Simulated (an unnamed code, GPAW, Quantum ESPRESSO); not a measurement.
# The (111) face of rock-salt SnSe (slab Sn5Se6): surface electronic structure, part 8 of 9

Aim: the bands that angle-resolved photoemission would see on the (111) face of rock-salt SnSe (slab Sn5Se6), and the vacuum level.

unnamed code, Quantum ESPRESSO 7.5 and GPAW 26.7.0; DFT, LDA, plane-wave PAW, default files, scalar-relativistic (the session's first sound run).

So far, work function, upper face (eV): step 3 (relaxing the atoms, LDA) 5.69; step 5 (with spin–orbit coupling, LDA spin-orbit) 5.67; step 6 (core levels by total-energy differences, LDA) 5.69; step 8 (Quantum ESPRESSO: planar potential) 5.69; step 11 (GPAW, plane waves, LDA, GPAW) 5.69.

## (12) GPAW with atomic orbitals

This step: DFT, LDA, PAW datasets of GPAW, numerical atomic orbitals (LCAO), scalar-relativistic (GPAW 26.7.0).

An atomic-orbital basis pays off in large cells; this run shows what it costs in accuracy.

Input file run.py:

```python
import json
import numpy as np
from ase import Atoms
from ase.parallel import paropen
from gpaw import GPAW, PW, FermiDirac, Mixer, MixerDif, setup_paths

atoms = Atoms(['Se', 'Sn', 'Se', 'Sn', 'Se', 'Sn', 'Se', 'Sn', 'Se', 'Sn', 'Se'],
              cell=[[4.256783, -0.0, 0.0], [2.128391, 3.686482, 0.0], [0.0, 0.0, 30.378243]],
              scaled_positions=[[0.666667, 0.666667, 0.766575], [0.333333, 0.333333, 0.72423], [0.0, -0.0, 0.662091], [0.666667, 0.666667, 0.614412], [0.333333, 0.333333, 0.557206], [0.0, 0.0, 0.5], [0.666667, 0.666667, 0.442794], [0.333333, 0.333333, 0.385588], [0.0, 0.0, 0.337909], [0.666667, 0.666667, 0.27577], [0.333333, 0.333333, 0.233425]],
              pbc=(True, True, True))
params = dict(mode='lcao',
              xc='LDA',
              kpts={'size': (12, 12, 1), 'gamma': True},
              occupations=FermiDirac(0.05),
              nbands=-17,
              maxiter=200,
              txt='gs.txt',
              basis='dzp',
              h=0.2,
              mixer=Mixer(0.05, 8, 80))
atoms.calc = calc = GPAW(**params)
atoms.get_potential_energy()
ef = calc.get_fermi_level()
nk, ns = len(calc.get_ibz_k_points()), calc.get_number_of_spins()
out = dict(free=atoms.get_potential_energy(force_consistent=True), ef=ef, nel=calc.get_number_of_electrons(), cell=atoms.cell[:], frac=atoms.get_scaled_positions(wrap=False),
           eig=[[calc.get_eigenvalues(k, s) for k in range(nk)] for s in range(ns)], forces=atoms.get_forces(apply_constraint=False))
out['v'] = calc.get_electrostatic_potential().mean(axis=(0, 1))
out['site_potential'] = calc.get_atomic_electrostatic_potentials()
dos = calc.dos(shift_fermi_level=False)
e = ef + np.arange(-30, 12, 0.05)
out['e'], out['dos'] = e - ef, dos.raw_dos(e, width=0.15)
kpts = [[-0.333333, 0.333333, 0.0], [-0.375, 0.3125, 0.0], [-0.416667, 0.291667, 0.0], [-0.458333, 0.270833, 0.0], ..., [-0.354167, 0.291667, 0.0]]  # list cut here
bands = calc.fixed_density(kpts=kpts, symmetry='off', txt='bands.txt')
out['band_e'] = [[bands.get_eigenvalues(k, s) for k in range(len(kpts))] for s in range(ns)]
bands.write('bands.gpw', mode='all')
with paropen('out.json', 'w') as f:
    json.dump(out, f, default=lambda a: a.tolist())
```

Started as:

```sh
$ OMP_NUM_THREADS=1 mpirun -n 4 gpaw python run.py > run.log
```

Numbers of over 12 decimals in the logs are rounded to 6 here.

The log of the run:

```text
__  _  _
 | _ |_)|_||  |
 |__||  | ||/\| - 26.7.0

units:  Angstrom and eV
cores:  4
OpenMP: True

Versions:

Paths:

Git-hashes:

OMP_NUM_THREADS: 1

Environment variables:
  GPAW_CPUPY:          False
  GPAW_DEBUG:          False
  GPAW_MPI_BACKEND:    cgpaw
  GPAW_MPI_OPTIONS:    None
  GPAW_NO_C_EXTENSION: False
  GPAW_NO_GPU_MPI:     False
  GPAW_TRACE:          False
  GPAW_USE_GPUS:       False

Input parameters:
  mode=LCAO(),
  basis={'default': 'dzp'},
  h=0.2,
  kpts=MonkhorstPack(size=(12, 12, 1), gamma=True),
  maxiter=200,
  mixer=Pulay(name='pulay', nmaxold=8, beta=0.05, weight=80, sigma=0.015, g_ss=None),
  nbands=-17,
  occupations=Occupations(name='fermi-dirac', width=0.05, fixmagmom=False),
  xc=XC(name='LDA')

                   Se

             Sn

       Se          Sn

             Se

       Sn
                   Se

             Sn

       Se
                   Sn

             Se

Atoms  # Å, Bohr magnetons
|    | symbol |        x |        y |         z |    initial magnetic moments |
|----|--------|----------|----------|-----------|-----------------------------|
|  0 |     Se | 4.256785 | 2.457656 | 23.287202 | ( 0.0000,  0.0000,  0.0000) |
|  1 |     Sn | 2.128389 | 1.228826 | 22.000835 | ( 0.0000,  0.0000,  0.0000) |
|  2 |     Se | 0.000000 | 0.000000 | 20.113161 | ( 0.0000,  0.0000,  0.0000) |
|  3 |     Sn | 4.256785 | 2.457656 | 18.664757 | ( 0.0000,  0.0000,  0.0000) |
|  4 |     Se | 2.128389 | 1.228826 | 16.926939 | ( 0.0000,  0.0000,  0.0000) |
|  5 |     Sn | 0.000000 | 0.000000 | 15.189122 | ( 0.0000,  0.0000,  0.0000) |
|  6 |     Se | 4.256785 | 2.457656 | 13.451304 | ( 0.0000,  0.0000,  0.0000) |
|  7 |     Sn | 2.128389 | 1.228826 | 11.713486 | ( 0.0000,  0.0000,  0.0000) |
|  8 |     Se | 0.000000 | 0.000000 | 10.265082 | ( 0.0000,  0.0000,  0.0000) |
|  9 |     Sn | 4.256785 | 2.457656 |  8.377408 | ( 0.0000,  0.0000,  0.0000) |
| 10 |     Se | 2.128389 | 1.228826 |  7.091041 | ( 0.0000,  0.0000,  0.0000) |

Unit cell  # Å
| periodic |        x |         y |         z |   lengths |    angles |
|----------|----------|-----------|-----------|-----------|-----------|
|      yes | 4.256783 | -0.000000 |  0.000000 |  4.256783 | 90.000000 |
|      yes | 2.128391 |  3.686482 |  0.000000 |  4.256783 | 90.000000 |
|      yes | 0.000000 |  0.000000 | 30.378243 | 30.378243 | 60.000004 |

Number of symmetries: 2
Symmetry operations  # r_c * U_cc + t_c -> r_c
|   | kind |            matrix            |
|---|------|------------------------------|
| 0 |  E   |  1, 0, 0,  0, 1, 0,  0, 0, 1 |
| 1 |  i   | -1, 0, 0,  0,-1, 0,  0, 0,-1 |

BZ-sampling:
  Number of BZ points: 144
  Number of IBZ points: 74

  Monkhorst-Pack size: [12, 12, 1]
  Monkhorst-Pack shift: [0.041667, 0.041667, 0.0]

K-points  # in reciprocal-cell coordinates
|     |                                coordinates |     weight |
|-----|--------------------------------------------|------------|
|   0 | ( -0.00000000,  -0.00000000,   0.00000000) | 0.00694444 |
|   1 | ( -0.00000000,   0.08333333,   0.00000000) | 0.01388889 |
|   2 | ( -0.00000000,   0.16666667,   0.00000000) | 0.01388889 |
|   3 | ( -0.00000000,   0.25000000,   0.00000000) | 0.01388889 |
|   4 | ( -0.00000000,   0.33333333,   0.00000000) | 0.01388889 |
|   5 | ( -0.00000000,   0.41666667,   0.00000000) | 0.01388889 |
|   6 | ( -0.00000000,   0.50000000,   0.00000000) | 0.00694444 |
|   7 | (  0.08333333,  -0.41666667,   0.00000000) | 0.01388889 |
|   8 | (  0.08333333,  -0.33333333,   0.00000000) | 0.01388889 |
|   9 | (  0.08333333,  -0.25000000,   0.00000000) | 0.01388889 |
| ... |                                            |            |
|  73 | (  0.50000000,   0.50000000,   0.00000000) | 0.00694444 |

basis functions: 193
Spin-components: 1 (collinear spins)
Bands:           70
Projectors:      60
Spin-degeneracy: 2
Datatype:        <class 'complex'>

  Storage: CPU
  Wave functions: 15_995_840 bytes (3_998_960 per core)

Parallelization:
  kpt:    4
  domain: 1
  band:   1

Density:
  Valence electrons: 106.0
  Components: 1
  Grid points: [ 20  20 152]
  Charge: 0.0  # |e|

Potential:
  Grid points: [ 20  20 152]

species:
  Se:
    name:    Selenium
    Z:       34.0
    valence: 6
    core:    28
    charge:  0.0  # [|e|]
    file:    Se.LDA.gz
    compensation charges:
      type: gauss
      rc: 0.27  # [Å]
      lmax: 2
    cutoffs:
      filter: 1.77  # [Å]
      core: 2.67  # [Å]
    projectors
    | kind |    occ | energy [eV] | rcut [Å] |
    |------|--------|-------------|----------|
    |   4s |  2.000 |     -17.472 |    0.847 |
    |   4p |  4.000 |      -6.656 |    1.005 |
    |    s |        |       9.739 |    0.847 |
    |    p |        |      20.555 |    1.005 |
    |    d |        |       0.000 |    0.847 |

    LCAO basis set for Se:
      Name: dzp
      File: Se.dzp.basis.gz
      Number of radial functions: 5
      Number of spherical harmonics: 13
        l=0, rc=5.7344 Bohr: 4s-sz confined orbital
        l=1, rc=7.2656 Bohr: 4p-sz confined orbital
        l=0, rc=3.1875 Bohr: 4s-dz split-valence wave
        l=1, rc=4.2188 Bohr: 4p-dz split-valence wave
        l=2, rc=7.2656 Bohr: d-type Gaussian polarization
      Number of RI-basis functions 0

  Sn:
    name:    Tin
    Z:       50.0
    valence: 14
    core:    36
    charge:  0.0  # [|e|]
    file:    Sn.LDA.gz
    compensation charges:
      type: gauss
      rc: 0.38  # [Å]
      lmax: 2
    cutoffs:
      filter: 2.23  # [Å]
      core: 2.35  # [Å]
    projectors
    | kind |    occ | energy [eV] | rcut [Å] |
    |------|--------|-------------|----------|
    |   5s |  2.000 |     -10.799 |    1.201 |
    |   5p |  2.000 |      -3.869 |    1.270 |
    |   4d | 10.000 |     -25.910 |    1.185 |
    |    s |        |      16.413 |    1.201 |
    |    p |        |      23.342 |    1.270 |
    |    d |        |       1.302 |    1.185 |

    LCAO basis set for Sn:
      Name: dzp
      File: Sn.dzp.basis.gz
      Number of radial functions: 7
      Number of spherical harmonics: 23
        l=0, rc=7.1250 Bohr: 5s-sz confined orbital
        l=1, rc=9.5469 Bohr: 5p-sz confined orbital
        l=2, rc=4.0625 Bohr: 4d-sz confined orbital
        l=0, rc=4.1250 Bohr: 5s-dz split-valence wave
        l=1, rc=5.6719 Bohr: 5p-dz split-valence wave
        l=2, rc=2.5938 Bohr: 4d-dz split-valence wave
        l=2, rc=9.5469 Bohr: d-type Gaussian polarization
      Number of RI-basis functions 0

Reference energy: -1235430.975898  # eV

eigensolver:
  <gpaw.new.lcao.eigensolver.LCAOEigensolver object at 0x54d8357d1580>
[...]
Number of symmetries: 2
Symmetry operations  # r_c * U_cc + t_c -> r_c
|   | kind |            matrix            |
|---|------|------------------------------|
| 0 |  E   |  1, 0, 0,  0, 1, 0,  0, 0, 1 |
| 1 |  i   | -1, 0, 0,  0,-1, 0,  0, 0,-1 |

BZ-sampling:
  Number of BZ points: 144
  Number of IBZ points: 74

  Monkhorst-Pack size: [12, 12, 1]
  Monkhorst-Pack shift: [0.041667, 0.041667, 0.0]

K-points  # in reciprocal-cell coordinates
|     |                                coordinates |     weight |
|-----|--------------------------------------------|------------|
|   0 | ( -0.00000000,  -0.00000000,   0.00000000) | 0.00694444 |
|   1 | ( -0.00000000,   0.08333333,   0.00000000) | 0.01388889 |
|   2 | ( -0.00000000,   0.16666667,   0.00000000) | 0.01388889 |
|   3 | ( -0.00000000,   0.25000000,   0.00000000) | 0.01388889 |
|   4 | ( -0.00000000,   0.33333333,   0.00000000) | 0.01388889 |
|   5 | ( -0.00000000,   0.41666667,   0.00000000) | 0.01388889 |
|   6 | ( -0.00000000,   0.50000000,   0.00000000) | 0.00694444 |
|   7 | (  0.08333333,  -0.41666667,   0.00000000) | 0.01388889 |
|   8 | (  0.08333333,  -0.33333333,   0.00000000) | 0.01388889 |
|   9 | (  0.08333333,  -0.25000000,   0.00000000) | 0.01388889 |
| ... |                                            |            |
|  73 | (  0.50000000,   0.50000000,   0.00000000) | 0.00694444 |

basis functions: 193
Spin-components: 1 (collinear spins)
Bands:           70
Projectors:      60
Spin-degeneracy: 2
Datatype:        <class 'complex'>

  Storage: CPU
  Wave functions: 15_995_840 bytes (3_998_960 per core)

Parallelization:
  kpt:    4
  domain: 1
  band:   1

Density:
  Valence electrons: 106.0
  Components: 1
  Grid points: [ 20  20 152]
  Charge: 0.0  # |e|

Potential:
  Grid points: [ 20  20 152]

species:
  Se:
    name:    Selenium
    Z:       34.0
    valence: 6
    core:    28
    charge:  0.0  # [|e|]
    file:    Se.LDA.gz
    compensation charges:
      type: gauss
      rc: 0.27  # [Å]
      lmax: 2
    cutoffs:
      filter: 1.77  # [Å]
      core: 2.67  # [Å]
    projectors
    | kind |    occ | energy [eV] | rcut [Å] |
    |------|--------|-------------|----------|
    |   4s |  2.000 |     -17.472 |    0.847 |
    |   4p |  4.000 |      -6.656 |    1.005 |
    |    s |        |       9.739 |    0.847 |
    |    p |        |      20.555 |    1.005 |
    |    d |        |       0.000 |    0.847 |

    LCAO basis set for Se:
      Name: dzp
      File: Se.dzp.basis.gz
      Number of radial functions: 5
      Number of spherical harmonics: 13
        l=0, rc=5.7344 Bohr: 4s-sz confined orbital
        l=1, rc=7.2656 Bohr: 4p-sz confined orbital
        l=0, rc=3.1875 Bohr: 4s-dz split-valence wave
        l=1, rc=4.2188 Bohr: 4p-dz split-valence wave
        l=2, rc=7.2656 Bohr: d-type Gaussian polarization
      Number of RI-basis functions 0

  Sn:
    name:    Tin
    Z:       50.0
    valence: 14
    core:    36
    charge:  0.0  # [|e|]
    file:    Sn.LDA.gz
    compensation charges:
      type: gauss
      rc: 0.38  # [Å]
      lmax: 2
    cutoffs:
      filter: 2.23  # [Å]
      core: 2.35  # [Å]
    projectors
    | kind |    occ | energy [eV] | rcut [Å] |
    |------|--------|-------------|----------|
    |   5s |  2.000 |     -10.799 |    1.201 |
    |   5p |  2.000 |      -3.869 |    1.270 |
    |   4d | 10.000 |     -25.910 |    1.185 |
    |    s |        |      16.413 |    1.201 |
    |    p |        |      23.342 |    1.270 |
    |    d |        |       1.302 |    1.185 |

    LCAO basis set for Sn:
      Name: dzp
      File: Sn.dzp.basis.gz
      Number of radial functions: 7
      Number of spherical harmonics: 23
        l=0, rc=7.1250 Bohr: 5s-sz confined orbital
        l=1, rc=9.5469 Bohr: 5p-sz confined orbital
        l=2, rc=4.0625 Bohr: 4d-sz confined orbital
        l=0, rc=4.1250 Bohr: 5s-dz split-valence wave
        l=1, rc=5.6719 Bohr: 5p-dz split-valence wave
        l=2, rc=2.5938 Bohr: 4d-dz split-valence wave
        l=2, rc=9.5469 Bohr: d-type Gaussian polarization
      Number of RI-basis functions 0

Reference energy: -1235430.975898  # eV

eigensolver:
  <gpaw.new.lcao.eigensolver.LCAOEigensolver object at 0x54d835829400>
density mixing:
  Pulay-Mixer
  Linear mixing parameters: 0.05
  Old densities: 8
  Fourier metric: weight=80, sigma=0.015

occupation numbers:
  Fermi-Dirac:
    width: 0.0500  # eV

FastPoissonSolver using
    Stencil: 8*3+1=25 point O(h^6) finite-difference Laplacian
    FFT axes: [np.int64(0), np.int64(1), np.int64(2)]
    FST axes: []

xc functional:
  name: None
interpolation: tri-quintic # 5. degree polynomial

convergence criteria:
- Maximum [total energy] change in last 3 cyles: 0.0005 eV / valence electron
- Maximum integral of absolute [dens]ity change: 0.0001 electrons / valence electron
- Maximum integral of absolute [eigenst]ate change: 4e-08 eV^2 / valence electron
maximum number of iterations: 200

SCF iterations
|iter     |      energy | eigst |  dens |
|---------|-------------|-------|-------|
|iter:   1|  -49.357598 |      c|       |
|iter:   2|  -49.291950 |      c| -1.55 |
|iter:   3|  -49.244081 |      c| -1.58 |
|iter:   4|  -49.099703 |      c| -1.61 |
|iter:   5|  -49.073275 |      c| -1.86 |
|iter:   6|  -49.071979c|      c| -2.11 |
|iter:   7|  -49.061814c|      c| -2.41 |
|iter:   8|  -49.060819c|      c| -2.69 |
|iter:   9|  -49.060604c|      c| -3.05 |
|iter:  10|  -49.060414c|      c| -3.12 |
|iter:  11|  -49.060411c|      c| -3.71 |
|iter:  12|  -49.060397c|      c| -3.82 |
|iter:  13|  -49.060397c|      c| -4.50c|

Converged in 13 steps
Energy contributions relative to reference atoms: (reference = -1235430.975898)

Energy contributions:
  Kinetic:          58.272167
  Coulomb:         -58.315009
  Zero:              0.462523
  External:          0.000000
  Xc:              -49.450826
  Entropy:          -0.058506
  Spinorbit:         0.000000
  ----------------------------
  Free energy:     -49.089650
  Extrapolated:    -49.060397

dipole moment: (-68.888457, -39.772770, 0.000000)  # |e|*Ang

Fermi level: 1.347
Eigenvalues  # (at kpt = [-0.000, -0.000, 0.000])
| band index |      eig [eV] | occ [0-2] |
|------------|---------------|-----------|
|          0 |       -20.078 |     2.000 |
|        ... |               |           |
|         46 |        -0.351 |     2.000 |
|         47 |        -0.351 |     2.000 |
|         48 |        -0.284 |     2.000 |
|         49 |         0.301 |     2.000 |
|         50 |         0.557 |     2.000 |
|         51 |         0.859 |     2.000 |
|         52 |         0.982 |     1.999 |
|         53 |         1.112 |     1.982 |
|         54 |         1.528 |     0.053 |
|         55 |         2.735 |     0.000 |
|         56 |         2.836 |     0.000 |
|         57 |         2.837 |     0.000 |
|         58 |         3.335 |     0.000 |
|         59 |         3.336 |     0.000 |
|         60 |         3.629 |     0.000 |
|         61 |         4.105 |     0.000 |
|        ... |               |           |
|         69 |         9.507 |     0.000 |

No gap
No difference between direct/indirect transitions

Forces  # eV/Ang
|        x |        y |        z |
|----------|----------|----------|
|  0.00022 |  0.00012 |  0.10670 |  # Se   0
| -0.00003 | -0.00002 | -0.09105 |  # Sn   1
| -0.00000 | -0.00000 | -0.00896 |  # Se   2
|  0.00002 |  0.00001 | -0.23032 |  # Sn   3
| -0.00009 | -0.00005 | -0.32225 |  # Se   4
|  0.00000 |  0.00000 |  0.00000 |  # Sn   5
|  0.00009 |  0.00005 |  0.32225 |  # Se   6
| -0.00002 | -0.00001 |  0.23032 |  # Sn   7
|  0.00000 |  0.00000 |  0.00896 |  # Se   8
|  0.00003 |  0.00002 |  0.09105 |  # Sn   9
| -0.00022 | -0.00012 | -0.10670 |  # Se  10

```

Numbers from this step:

```yaml
free_energy: -49.09 eV
fermi_energy: 1.347 eV
work_function_upper_face: 5.487 eV
work_function_lower_face: 5.487 eV
dos_at_the_fermi_level: 6.994 states/eV/cell
```

A(k,E), total over k along the path and E. Zero: Fermi level.

Ten even steps from '0' (0.1 eV⁻¹) to '9' (12.4 eV⁻¹), each cell a mean:
```
333310032244333311331011211233
001233202222323223322221122200
432122222323221234211111211234
001222233233342343222222112200
000000112211322211110000110000
000000000121011110000111100000
000111100001111001111111110000
234221222343334321111111112333
421112233322322322110000011234
001123211111111122212211111010
011121112479997655554344434210
433332346768788543333333332334
322113543340002454444444332013
011344223200000122444332333320
123322231000000002101233344211
443332200000000000211000001354
322200000000100000011111111223
000000000012111000000011111000
000000001210000120000000000000
000000032111111112211111100000
001235521111111112222211122100
655431111111111111122111112356
```
Columns: k along the path (Å⁻¹) from 0 to 2.33; rows upwards: E (eV) from -7.7 to 3.7.

Peaks of A(k,E) at the labelled points: for each region the eleven nearest the zero at most, each over 6 % of that point's highest, and the highest may be left out; weight and spread sum the levels within three half widths or 0.3 eV, so near peaks share levels. Peaks of the spectral function, the first 40 of 99 rows:

| point | weight on | E (eV) | A (1/eV) | weight near the peak | rms spread of levels (eV) |
| --- | --- | --- | --- | --- | --- |
| K | total | -4.2 | 13.44 | 3 | 0.087 |
| K | total | -3.88 | 6.846 | 1 | 0 |
| K | total | -2.94 | 13.09 | 3 | 0.082 |
| K | total | -2.78 | 7.509 | 3 | 0.082 |
| K | total | -2.16 | 15.74 | 3 | 0.026 |
| K | total | -0.8 | 8.597 | 3 | 0.054 |
| K | total | -0.7 | 13.47 | 3 | 0.054 |
| K | total | -0.16 | 12.65 | 2 | 0 |
| K | total | 2.42 | 14.63 | 3 | 0.035 |
| K | total | 3.32 | 6.758 | 3 | 0.139 |
| K | total | 3.62 | 12.48 | 2 | 0 |
| K | top | -4.38 | 2.259 | 0.628 | 0.16 |
| K | top | -4.2 | 1.285 | 0.501 | 0.088 |
| K | top | -3.88 | 1.726 | 0.262 | 0 |
| K | top | -2.94 | 1.892 | 0.495 | 0.086 |
| K | top | -2.78 | 1.534 | 0.495 | 0.086 |
| K | top | -2.16 | 4.745 | 0.846 | 0.023 |
| K | top | -0.68 | 2.519 | 0.46 | 0.041 |
| K | top | -0.16 | 2.682 | 0.425 | 0 |
| K | top | 2.42 | 1.205 | 0.256 | 0.036 |
| K | top | 3.32 | 1.368 | 0.605 | 0.139 |
| K | top | 3.62 | 2.504 | 0.402 | 0 |
| K | middle | -4.2 | 3.58 | 0.572 | 0.038 |
| K | middle | -3.88 | 2.386 | 0.357 | 0 |
| K | middle | -2.94 | 3.966 | 0.756 | 0.066 |
| K | middle | -2.78 | 1.196 | 0.756 | 0.066 |
| K | middle | -2.16 | 2.737 | 0.512 | 0.026 |
| K | middle | -0.8 | 3.691 | 0.879 | 0.057 |
| K | middle | -0.7 | 2.83 | 0.879 | 0.057 |
| K | middle | -0.16 | 2.079 | 0.326 | 0 |
| K | middle | 2.42 | 5.816 | 1.138 | 0.034 |
| K | middle | 3.32 | 1.326 | 0.536 | 0.142 |
| K | middle | 3.62 | 2.133 | 0.34 | 0 |
| Γ | total | -1.9 | 17.06 | 9 | 0.142 |
| Γ | total | -1.7 | 28.99 | 7 | 0.101 |
| Γ | total | -1.04 | 6.957 | 2 | 0.128 |
| Γ | total | -0.8 | 6.902 | 2 | 0.128 |
| Γ | total | -0.48 | 7.848 | 3 | 0.103 |
| Γ | total | -0.36 | 8.298 | 3 | 0.103 |
| Γ | total | -0.24 | 7.702 | 3 | 0.103 |

The planar mean, electrostatic potential oscillates, so the rows of the table below give means over windows of 1.7 Å about each position, cut where the curve ends. Its maxima inside the range that stand out by 2 % of the span (Å: eV): 7.7: -5.93, 9.4: -0.0775, 11.0: -4.16, 12.6: -1.30, 14.3: -1.32, 16.1: -1.32, 17.8: -1.30, 19.4: -4.16, 21.0: -0.0775, 22.7: -5.93. Its minima: 7.1: -11.4, 8.4: -11.0, 10.3: -11.4, 11.7: -11.1, 13.5: -10.9, 15.2: -11.0, 16.9: -10.9, 18.7: -11.1, 20.1: -11.4, 22.0: -11.0, 23.3: -11.4.

From the Fermi level. Table of planar mean, electrostatic potential by z; means over each step:

| z (Å) | planar mean, electrostatic potential (eV) |
| --- | --- |
| 0.85 | 5.49 |
| 2.55 | 5.49 |
| 4.25 | 5.48 |
| 5.95 | 2.90 |
| 7.65 | -8.85 |
| 9.35 | -4.21 |
| 11.05 | -7.97 |
| 12.75 | -5.50 |
| 14.45 | -5.56 |
| 16.15 | -5.53 |
| 17.85 | -5.52 |
| 19.55 | -7.79 |
| 21.25 | -4.41 |
| 22.95 | -7.94 |
| 24.65 | 4.11 |
| 26.35 | 5.49 |
| 28.05 | 5.49 |
| 29.75 | 5.49 |

The DOS has structure finer than the step of the table below, so its rows give means over 1 eV, whole bins alone (the curve runs from -22.9 to 3.6 eV). Peaks (eV: height): -21.3: 145.

The DOS by E, zero at the Fermi level; means over each step:

| E (eV) | DOS (states/eV/cell) |
| --- | --- |
| -22 | 5.21 |
| -21 | 44.8 |
| -20 | 0 |
| -19 | 0 |
| -18 | 0 |
| -17 | 0 |
| -16 | 0 |
| -15 | 0 |
| -14 | 1.03 |
| -13 | 8.56 |
| -12 | 2.41 |
| -11 | 0 |
| -10 | 0 |
| -9 | 0 |
| -8 | 2.26 |
| -7 | 6.47 |
| -6 | 1.16 |
| -5 | 2.38 |
| -4 | 5.74 |
| -3 | 8.57 |
| -2 | 9.72 |
| -1 | 4.81 |
| 0 | 4.79 |
| 1 | 1.68 |
| 2 | 5.68 |
| 3 | 6.11 |

Levels are drawn here with a half width of 0.05 eV, so heights of A(k,E) don't compare between steps with other widths.

[end of part 8 of 9]

[Logs are printed without paths, hosts, clocks, repeated set-up lines and the standing remarks that a program may print on its own settings, such as how far it seeks lower states.]

[Hosts, paths, dates, database ids (printed as entryN), source tags and the programs' standing remarks are cut or masked in the printed files.]

[Maps of the electrostatic potential energy from the unnamed code leave out the sawtooth potential of an applied field or a dipole correction, so their vacuum need not be flat; work functions include it.]
